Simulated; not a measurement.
**CaHBr (layers cut from the bulk crystal): the gap up the ladder of methods**

Aim: the gap of CaHBr (layers cut from the bulk crystal) at several levels of theory on one structure, with the time that each takes.

Method: density functionals, hybrids and G0W0, plane waves, PAW.

## 1. Starting point

The cell holds 6 atoms: 2 Br, 2 Ca and 2 H. Cell: a = 3.730 Å, b = 3.730 Å, c = 33.700 Å, α = 90.0°, β = 90.0°, γ = 90.0°. It derives from CaHBr. Vacuum lies along c.

The structure was relaxed with PBEsol-D3(BJ). At the settings of the band run the largest force is still 0.06 eV/Å. The runs that relaxed it are not among those shown. The Coulomb interaction is cut off across the vacuum.

## 2. PBEsol on the 6×6×1 mesh

Levels along a band path, at the cheap level, show where the edges lie and whether the meshes to come will hold them.

This step: DFT, PBEsol, plane waves, PAW; PAW set soft_1.

Input file input.yaml:

```yaml
crystal:
  lattice:
    - [3.7297244495, 0.0, 0.0]
    - [0.0, 3.7297244495, 0.0]
    - [0.0, 0.0, 33.7]
  atoms:
    - { symbol: Br, position: [0.0, 0.5, 0.4221860455] }
    - { symbol: Ca, position: [0.5, 0.0, 0.4621029006] }
    - { symbol: H, position: [0.5, 0.5, 0.5] }
    - { symbol: H, position: [0.0, 0.0, 0.5] }
    - { symbol: Ca, position: [0.0, 0.5, 0.5378970994] }
    - { symbol: Br, position: [0.5, 0.0, 0.5778139545] }
  periodic: [true, true, false]
kpoints:
  mp_grid: { grid: [6, 6, 1] }
  band_path:
    path: [[0, 0, 0], [0.5, 0, 0], [0.5, 0.5, 0], [0, 0.5, 0], [0, 0, 0]]
    npoints: 10
hamiltonian:
  xc: pbesol
  pseudopotentials: { kind: paw, paw: { folder: soft_1 }, xc_functional: pbe }
scf:
  occupations: { method: fermi_dirac, width: 0.02 }
  n_extra_bands: 6
output:
  eigenvalues: true
  forces: true
  stress: true
  write_density: true
  write_potential: true
  elf: true
  volumetric_format: npy
```

Started as:

```console
$ dft run input.yaml --threads 2 --pin off --max-ram 92160MiB --backend cuda --events-out ev --progress --plain --runs-dir out --devices 1 --max-vram 13GiB
```

Numbers of over 12 decimals in the logs are rounded to 6 here.

Output:

```text
scf.n_extra_bands = 6 over 18 filled bands (N_el = 36.0): the run solves 24 bands
GPUs: using 1 of 1 available (devices: 1).
Engine: dft, x86_64-unknown-linux-gnu
Pseudopotentials: kind: paw
Pseudopotential: Br, paw, valence charge 7, recommended cutoff 420 eV (normal), soft_1/Br.paw
Pseudopotential: Ca, paw, valence charge 10, recommended cutoff 420 eV (normal), soft_1/Ca.paw
Pseudopotential: H, paw, valence charge 1, recommended cutoff 420 eV (normal), soft_1/H.paw
Functional definition: PBEsol
  exchange = pbesol_x
  correlation = pbesol_c
device memory: the entry about to start is reckoned to put 2.4 GiB on a device that reports 52.4 GiB free (of which the cap on the GPU budget leaves the run 13.0 GiB)
GPU FFT provider: cuFFT
GPU libraries: cuBLAS 13.8.2, cuFFT 12.4.0, cuSOLVER 12.3.4
Crystal: 6 atoms, lattice volume = 468.795 Å³
Basis set: ecut = 420 eV, 9161 PW (Γ), exchange–correlation on 50×50×480 points (8 copies of the dense FFT grid, shifted against one another)
Bands: 24, of which v1, the nominal top of the filled ones, is band 18 counted from 1 (17 counted from 0)
Symmetry: 16 space group operations
Space group: P4/nmm (ITA 129), of the structure as read, at distance tolerance 7.8e-5 Å
k-points: 10 of 36
Non-local potential: Br, projectors of the file, l = 0: 2, l = 1: 2, l = 2: 2
Non-local potential: Ca, projectors of the file, l = 0: 3, l = 1: 2, l = 2: 2
Non-local potential: H, projectors of the file, l = 0: 2, l = 1: 1
PAW form: soft (Blöchl's): semilocal exchange-correlation on the pseudo side does not see the compensation charge
PAW frozen core: Br, regenerated for the run's functional, and the local potential with it (the file was generated under x = pbe(κ = 0.804, μ = 0.219515), c = pbe(β = 0.066725))
PAW frozen core: Ca, regenerated for the run's functional, and the local potential with it (the file was generated under x = pbe(κ = 0.804, μ = 0.219515), c = pbe(β = 0.066725))
PAW one-centre angular grid: Br, 110 points (default); XC on 64 Gauss nodes
PAW one-centre angular grid: Ca, 110 points (default); XC on 64 Gauss nodes
PAW one-centre angular grid: H, 110 points (default); XC on 64 Gauss nodes
Initial density: superposition of atomic densities (neutral atoms: chi_scale 0, normalization atom)
Initial wavefunctions: pseudopotential atomic-orbital guess
GPU buffer pool allocated for 150000 grid points (all kernels)
GPU transforms: local potential and band sums: pruned to the plane-wave sphere, on 25×25×225
Functional: x = pbesol(κ = 0.804, μ = 0.123457), c = pbesol(β = 0.046)
SCF iter   1: F=—  HF=-9101.199070 eV  |F-HF|=—  |Δ(HF+E_count)|=         —  Δρ=2.14e-2  dr2=4.48e0  ethr=3.10e-3  ⟨swp⟩=25.1  Hψ=3241  notcnv=0
preconditioner: auto → Resta (q_TF=auto, 1.779 Å⁻¹)  ε∞=1.7  [insulator: Δε(μ)=3.948 eV  Ē_g=9.288 eV  σ=0.020 eV  W_gap=1.00  n_scr=46 (ndim 8)  ℏωp=7.7 eV  f_vac=0.723  D(μ)=0.00/eV (n_scr^D=0)  ε∞_Penn≈1.7  vacuum switching on, ρ_ref=6.3e-3 e/Å³]
SCF iter   2: F=—  HF=-9100.001841 eV  |F-HF|=—  |Δ(HF+E_count)|=    1.20e0  Δρ=8.38e-3  dr2=4.66e-1  ethr=3.10e-3  ⟨swp⟩=3.9  Hψ=508  notcnv=0  defer=20
SCF iter   3: F=—  HF=-9099.900843 eV  |F-HF|=—  |Δ(HF+E_count)|=   1.01e-1  Δρ=2.83e-3  dr2=5.35e-2  ethr=1.29e-3  ⟨swp⟩=2.3  Hψ=445  notcnv=0  defer=20
SCF iter   4: F=—  HF=-9099.904115 eV  |F-HF|=—  |Δ(HF+E_count)|=   3.27e-3  Δρ=9.36e-4  dr2=3.02e-3  ethr=1.49e-4  ⟨swp⟩=4.0  Hψ=549  notcnv=0  defer=20
SCF iter   5: F=—  HF=-9099.907163 eV  |F-HF|=—  |Δ(HF+E_count)|=   3.05e-3  Δρ=2.06e-4  dr2=2.07e-4  ethr=8.39e-6  ⟨swp⟩=3.0  Hψ=510  notcnv=0  defer=20
SCF iter   6: F=—  HF=-9099.907187 eV  |F-HF|=—  |Δ(HF+E_count)|=   2.31e-5  Δρ=4.09e-5  dr2=5.55e-6  ethr=5.74e-7  ⟨swp⟩=3.2  Hψ=483  notcnv=0  defer=20
SCF iter   7: F=—  HF=-9099.907074 eV  |F-HF|=—  |Δ(HF+E_count)|=   1.13e-4  Δρ=9.31e-6  dr2=4.20e-7  ethr=1.54e-8  ⟨swp⟩=2.8  Hψ=454  notcnv=0  defer=20
SCF iter   8: F=-9099.907074 eV  HF=-9099.907074 eV  |F-HF|=8.87e-9  |Δ(HF+E_count)|=   7.73e-7  Δρ=1.79e-6  dr2=1.66e-8  ethr=2.78e-10  ⟨swp⟩=26.9  Hψ=2869  notcnv=0
SCF 1 converged in 8 iterations: F = -9099.907074 eV  dr2 = 1.66e-8
[...]
device memory: the entry about to start is reckoned to put 2.1 GiB on a device that reports 52.2 GiB free (of which the cap on the GPU budget leaves the run 13.0 GiB)
NSCF: frozen V_eff on 41 k-points
SCF converged after 8 iterations
Free energy (F): -9099.907074 eV
Harris-Foulkes:  -9099.907074 eV  (|F-HF|=8.87e-9)
Internal energy: -9099.907074 eV  (E = F + TS)
E sigma→0 (E₀):  -9099.907074 eV
Fermi energy:    -4.727496 eV
--- Per-component energies (eV) ---
  E_band       = -708.366708
  E_kinetic    = 802.097943
  E_local      = -53780.918505  (includes V_loc(G=0)·N_el)
  E_nonlocal   = 286.895197
  E_hartree    = 26350.602672
  E_xc         = -663.480851
  E_vxc        = -560.766831  (∫ρ·V_xc dr)
  E_paw        = -6226.256083  (= ΣΔE_a)
  E_vpaw       = -156.873979  (= ΣTr[D̂ρ^β])
  E_aug_tail   = -0.001882  (compensation charges beyond the density's cutoff)
  E_ewald      = 24130.732302
  E_core_change = 0.422131  (= ΣΔE_core)
  E_smearing   = -0.000000  (= −TS)
  E_closure    = -0.000000  (closes the sum)
  Σ components = -9099.907074   (vs F -9099.907074, Δ=0.00e0)
--- Forces (eV/Å), atoms counted from 1 ---
  atom   1  Br    -0.00000000     0.00000000    -0.05743869
  atom   2  Ca    -0.00000000    -0.00000000    -0.04337727
  atom   3  H      0.00000000     0.00000000    -0.00000000
  atom   4  H      0.00000000     0.00000000     0.00000000
  atom   5  Ca    -0.00000000     0.00000000     0.04337727
  atom   6  Br    -0.00000000     0.00000000     0.05743869
  max |Σ_I F_I| component: 6.94e-18 eV/Å
--- 2D stress c σ (N/m, compression-positive) ---
        1.115630       0.000000       0.000000
        0.000000       1.115630       0.000000
        0.000000       0.000000       0.000000
  P = ½ c Tr σ = 1.1156 N/m
--- Band table (eV; the first three rows and the last of 10) ---
  k-point 0: bands = [... 14 lower, -7.5239, -7.5239, -7.2863, -6.7739, -2.6972, -1.9634 (-1.9634°), -1.3212, -1.1285, ... 2 higher]
  k-point 1: bands = [... 14 lower, -7.5328, -7.5125, -7.1388, -6.7977, -2.2916, -1.9247, -1.5805 (-1.5805°), -1.3129 (-1.3129°), ... 2 higher]
  k-point 2: bands = [... 14 lower, -7.5194, -7.4995, -7.1389, -7.1349, -2.1466, -1.9413, -1.3954, -0.9662, ... 2 higher]
  k-point 9: bands = [... 14 lower, -8.1686, -8.1686, -7.6924, -7.6924, -2.1716, -2.1716, -0.4720, -0.4720, ... 2 higher]
  ° read free of the cell's end (the report's vacuum.weakly_bound_levels)
```

Elapsed: 7.5 s, on 1 × NVIDIA H100 80GB HBM3 (shared by 6 runs) with 2 threads of AMD EPYC 7R13 (Zen 3), shared host; peak memory 1.1 GiB; 7.7 s of CPU time.

In the SCF lines HF is the Harris–Foulkes energy and dr2 the Hartree energy of the density residual, in eV; the loop may stop once dr2 is under the threshold and the program's other checks hold. Hψ counts applications of the Hamiltonian.

Numbers from this step:

- filled bands: 18
- gap: 4.062 eV
- valence top at: k = (0.100, 0.000, 0.000)
- conduction bottom at: Γ
- least direct gap: 4.077 eV
- cell height: 33.7 Å
- thickness between outer atoms: 5.245 Å
- ionisation potential (top face): 6.759 eV
- electron affinity (top face): 2.697 eV

The gap is indirect, with the least direct gap 0.014 eV higher.

## 3. PBEsol+SOC on the 6×6×1 mesh

Spin-orbit coupling can split or shift the edges; a non-collinear run measures by how much.

This step: DFT, PBEsol with spin-orbit coupling, plane waves, PAW; PAW set soft_1.

Input file input.yaml:

```yaml
crystal:
  lattice:
    - [3.7297244495, 0.0, 0.0]
    - [0.0, 3.7297244495, 0.0]
    - [0.0, 0.0, 33.7]
  atoms:
    - { symbol: Br, position: [0.0, 0.5, 0.4221860455] }
    - { symbol: Ca, position: [0.5, 0.0, 0.4621029006] }
    - { symbol: H, position: [0.5, 0.5, 0.5] }
    - { symbol: H, position: [0.0, 0.0, 0.5] }
    - { symbol: Ca, position: [0.0, 0.5, 0.5378970994] }
    - { symbol: Br, position: [0.5, 0.0, 0.5778139545] }
  periodic: [true, true, false]
kpoints:
  mp_grid: { grid: [6, 6, 1] }
  band_path:
    path:
      - [0.0, 0.0, 0.0]
      - [0.5, 0.0, 0.0]
      - [0.5, 0.5, 0.0]
      - [0.0, 0.5, 0.0]
      - [0.1, 0.0, 0.0]
    npoints: 1
hamiltonian:
  xc: pbesol
  pseudopotentials: { kind: paw_fr, paw: { folder: soft_1 }, xc_functional: pbe }
scf:
  occupations: { method: fixed }
  n_extra_bands: 12
magnetization:
  noncollinear: true
  spin_orbit: true
output:
  eigenvalues: true
  forces: true
  stress: true
```

Output:

```text
[...]
GPUs: using 1 of 1 available (devices: 1).
[...]
non-collinear run that drives no moment, with spin-orbit: no starting moment large enough to seed its density (crystal.atoms[].spin), no starting occupations that ask for one, no magnetisation constraint and no magnetic field, so the semilocal B_xc is pinned to zero
[...]
GPU FFT provider: cuFFT
GPU libraries: cuBLAS 13.8.2, cuFFT 12.4.0, cuSOLVER 12.3.4
Crystal: 6 atoms, lattice volume = 468.795 Å³
Basis set: ecut = 420 eV, 9161 PW (Γ), exchange–correlation on 50×50×480 points (8 copies of the dense FFT grid, shifted against one another)
Bands: 48, of which v1, the nominal top of the filled ones, is band 36 counted from 1 (35 counted from 0)
Symmetry: 16 space group operations + 16 with time reversal
[...]
k-points: 10 of 36
[...]
atom   4  H      0.00000000     0.00000000    -0.00000000
  atom   5  Ca     0.00000000     0.00000000     0.04203744
  atom   6  Br     0.00000000     0.00000000     0.05882823
  max |Σ_I F_I| component: 6.94e-18 eV/Å
--- 2D stress c σ (N/m, compression-positive) ---
        1.120690       0.000000       0.000000
        0.000000       1.120690       0.000000
        0.000000       0.000000       0.000000
  P = ½ c Tr σ = 1.1207 N/m
--- Band table (eV; the first three rows and the last of 10) ---
  k-point 0: bands = [... 32 lower, -7.2066, -7.2066, -6.7723, -6.7723, -2.6958, -2.6958, -1.9617 (-1.9617°), -1.9617 (-1.9617°), ... 8 higher]
  k-point 1: bands = [... 32 lower, -7.0888, -7.0888, -6.7912, -6.7912, -2.2904, -2.2904, -1.9228, -1.9228, ... 8 higher]
  k-point 2: bands = [... 32 lower, -7.1276, -7.1276, -7.0860, -7.0860, -2.1452, -2.1452, -1.9399, -1.9399, ... 8 higher]
  k-point 9: bands = [... 32 lower, -7.6899, -7.6899, -7.6899, -7.6899, -2.1707, -2.1707, -2.1707, -2.1707, ... 8 higher]
  ° read free of the cell's end (the report's vacuum.weakly_bound_levels)
[key lines of the parts left out:]
SCF converged after 9 iterations
Magnetization: |M| = 0.0000 μB,  M = (+0.0000, +0.0000, +0.0000) μB
Free energy (F): -9100.678473 eV
Fermi energy:    -6.772325 eV
```

Elapsed: 7.7 s, on 1 × NVIDIA H100 80GB HBM3 (shared by 6 runs) with 2 threads; peak memory 1.1 GiB; 8.6 s of CPU time.

Numbers from this step:

- gap: 4.059 eV
- valence top at: k = (0.100, 0.000, 0.000)
- conduction bottom at: Γ
- least direct gap: 4.077 eV
- cell height: 33.7 Å
- thickness between outer atoms: 5.245 Å
- ionisation potential (top face): 6.754 eV
- electron affinity (top face): 2.696 eV

The gap is that of PBEsol.

## 4. HSE06 on the 6×6×1 mesh

HSE06 mixes in a quarter of exact exchange at short range. Exchange couples all pairs of k points, which makes a full band path dear, so levels are read on the mesh and at chosen points.

This step: DFT, HSE06, plane waves, PAW; PAW set soft_1.

Edit input.yaml of step 3 so:

```diff
@@ -24,13 +24,8 @@
 hamiltonian:
-  xc: pbesol
-  pseudopotentials: { kind: paw_fr, paw: { folder: soft_1 }, xc_functional: pbe }
+  xc: hse06
+  pseudopotentials: { kind: paw, paw: { folder: soft_1 } }
 scf:
   occupations: { method: fixed }
-  n_extra_bands: 12
-magnetization:
-  noncollinear: true
-  spin_orbit: true
+  n_extra_bands: 6
 output:
   eigenvalues: true
-  forces: true
-  stress: true
```

Output:

```text
[...]
GPUs: using 1 of 1 available (devices: 1).
[...]
davidson cushion auto → on  (no smearing: the cushion is to keep the highest requested band from converging to the state above it; pin scf.eigensolver.cushion to override)
[...]
GPU FFT provider: cuFFT
GPU libraries: cuBLAS 13.8.2, cuFFT 12.4.0, cuSOLVER 12.3.4
Crystal: 6 atoms, lattice volume = 468.795 Å³
Basis set: ecut = 420 eV, 9161 PW (Γ)
[...]
k-point 0: bands = [... 14 lower, -8.3493, -8.3493, -8.1227, -7.5281, -2.0814, -1.4929, -0.7781, -0.6984, ... 2 higher]
  k-point 1: bands = [... 14 lower, -8.3524, -8.3343, -7.9818, -7.5898, -1.6568, -1.2654, -1.0431, -0.5471, ... 2 higher]
  k-point 2: bands = [... 14 lower, -8.3285, -8.3118, -7.9859, -7.9859, -1.4894, -1.3001, -0.6251, -0.2836, ... 2 higher]
  k-point 9: bands = [... 14 lower, -9.0055, -9.0055, -8.6596, -8.6596, -1.6298, -1.6298, 0.1084, 0.1084, ... 2 higher]
  the weakly bound empty levels are not read free of the cell's end (exact_exchange)
[key lines of the parts left out:]
Free energy (F): -9245.635613 eV
Fermi energy:    -7.528076 eV
```

Elapsed: 41 s, on 1 × NVIDIA H100 80GB HBM3 (shared by 6 runs) with 2 threads; peak memory 1.5 GiB; 40 s of CPU time.

This step gave:

```yaml
gap: 5.447 eV
valence_top_at: Γ
conduction_bottom_at: Γ
least_direct_gap: 5.447 eV
ionisation_potential_top_face: 7.528 eV
electron_affinity_top_face: 2.081 eV
```

The gap stands +1.38 eV against PBEsol.

## 5. G0W0@PBEsol, 6×6×1 mesh, 557 empty bands, screening to 65 eV, PAW set soft_1 files

Now the one-shot GW correction: screening in the RPA, then the self-energy of the levels asked for. This step takes PAW set soft_1 files.

This step: G0W0 on PBEsol, plane waves, PAW; PAW set soft_1.

Input file input.yaml:

```yaml
crystal:
  lattice:
    - [3.7297244495, 0.0, 0.0]
    - [0.0, 3.7297244495, 0.0]
    - [0.0, 0.0, 33.7]
  atoms:
    - { symbol: Br, position: [0.0, 0.5, 0.4221860455] }
    - { symbol: Ca, position: [0.5, 0.0, 0.4621029006] }
    - { symbol: H, position: [0.5, 0.5, 0.5] }
    - { symbol: H, position: [0.0, 0.0, 0.5] }
    - { symbol: Ca, position: [0.0, 0.5, 0.5378970994] }
    - { symbol: Br, position: [0.5, 0.0, 0.5778139545] }
  periodic: [true, true, false]
kpoints:
  mp_grid: { grid: [6, 6, 1] }
hamiltonian:
  xc: pbesol
  pseudopotentials: { kind: paw, paw: { folder: soft_1 }, xc_functional: pbe }
scf:
  occupations: { method: fixed }
  convergence: { dr2_threshold: 1.0e-10 }
gw:
  n_empty_bands: 557
  ecut_chi: 65.0
  qp_bands: [v2, c2]
  qp_kpoints: band_edges
  screening: { model: contour_deformation }
```

Output:

```text
GPUs: using 1 of 1 available (devices: 1).
[...]
GPU FFT provider: cuFFT
GPU libraries: cuBLAS 13.8.2, cuFFT 12.4.0, cuSOLVER 12.3.4
Crystal: 6 atoms, lattice volume = 468.795 Å³
Basis set: ecut = 420 eV, 9161 PW (Γ)
Bands: 24, of which v1, the nominal top of the filled ones, is band 18 counted from 1 (17 counted from 0)
Symmetry: 16 space group operations
[...]
k-points: 10 of 36
[...]
1    20     -1.9246    -7.0463    -4.1110   -13.0053  0.8097    -0.0240    -0.0767  root
[...]
9    17     -7.6923   -15.7049     2.3622   -11.9218  0.7801    -9.1453    -9.1133  root
     9    18     -7.6923   -15.7049     2.3622   -11.9218  0.7801    -9.1453    -9.1133  root
     9    19     -2.1714    -6.4862    -3.7478   -11.6862  0.8196    -0.6915    -0.7192  root
     9    20     -2.1714    -6.4862    -3.7478   -11.6862  0.8196    -0.6915    -0.7192  root
[key lines of the parts left out:]
SCF converged after 11 iterations
Free energy (F): -9099.907098 eV
Fermi energy:    -6.773837 eV
```

Run time: 67 s. Hardware: 1 × NVIDIA H100 80GB HBM3 (shared by 6 runs) with 2 threads; peak memory 2.6 GiB.

Numbers from this step:

| Item | Value |
| --- | --- |
| bands summed | 575 |
| plane waves in the screening matrix | 609 |
| G0W0 gap on the mesh | 7.041 eV |
| k of the valence top | 0, 0, 0 |
| k of the conduction bottom | 0, 0, 0 |
| starting gap on the mesh | 4.077 eV |
| least direct G0W0 gap on the computed points | 7.041 eV |

The gap on the mesh goes from 4.08 eV to 7.04 eV, a correction of +2.96 eV. Between the two edge states, bare exchange in place of the xc potential would open the gap by 8.51 eV, and correlation takes back 5.55 eV.

## 6. All levels together

Times are wall times on 1 × NVIDIA H100 80GB HBM3 (shared by 6 runs) with 2 threads of AMD EPYC 7R13 (Zen 3), shared host, good to a factor of about two. G0W0 rows are gaps on the mesh, lowered by the amount that the mesh misses the start's edges, a rough step that assumes the same correction there, and left as they are where G0W0 moved an edge. Each GW time includes its own self-consistent start, and the row with a band path holds that path's cost.

```tsv
level	mesh	empty bands, cutoff	gap (eV)	least direct gap (eV)	time
PBEsol	6×6×1	-	4.06	4.08	7.5 s
PBEsol+SOC	6×6×1	-	4.06	4.08	7.7 s
HSE06	6×6×1	-	5.45	5.45	41 s
G0W0@PBEsol	6×6×1	557, 65 eV	7.03	-	67 s
```

## 7. What came out

```yaml
pbesol: 4.06 eV
pbesol_soc: 4.06 eV
hse06: 5.45 eV
g0w0_pbesol: 7.03 eV (575 bands)
how_g0w0_is_read: gap on the mesh, lowered by the amount that the mesh misses the start's edges, a rough step that assumes the same correction there
known_limits: not at the basis limit; coarse mesh for a sheet; no spin-orbit coupling
```

**Reading.** No functional comes within 0.25 eV of G0W0@PBEsol. Of the functionals, HSE06 lies nearest G0W0@PBEsol (−1.58 eV). Spin-orbit coupling changes the PBEsol gap by −0.004 eV; only rows marked SOC hold it. Bands and cutoff are finite, so the gap is not at the basis limit. The miss can reach some tenths of an eV and take either sign; the mesh is an error of its own. The mesh in the plane is coarse for a sheet; gap and any exciton binding can still move on denser ones.

[Paths, hosts, dates, memory and timing lines, banners, echoed tables and standing remarks are left out of the program output.]

[Logs are printed without paths, hosts, clocks, repeated set-up lines and the standing remarks that a program may print on its own settings, such as how far it seeks lower states.]

[Runs of the session that timed out or met a known fault of the program may be left out.]

[Cells called generated may have been cut or substituted from an entry of the Crystallography Open Database or the Materials Project.]

[Hosts, paths, dates, database ids (printed as entryN), source tags and the programs' standing remarks are cut or masked in the printed files.]
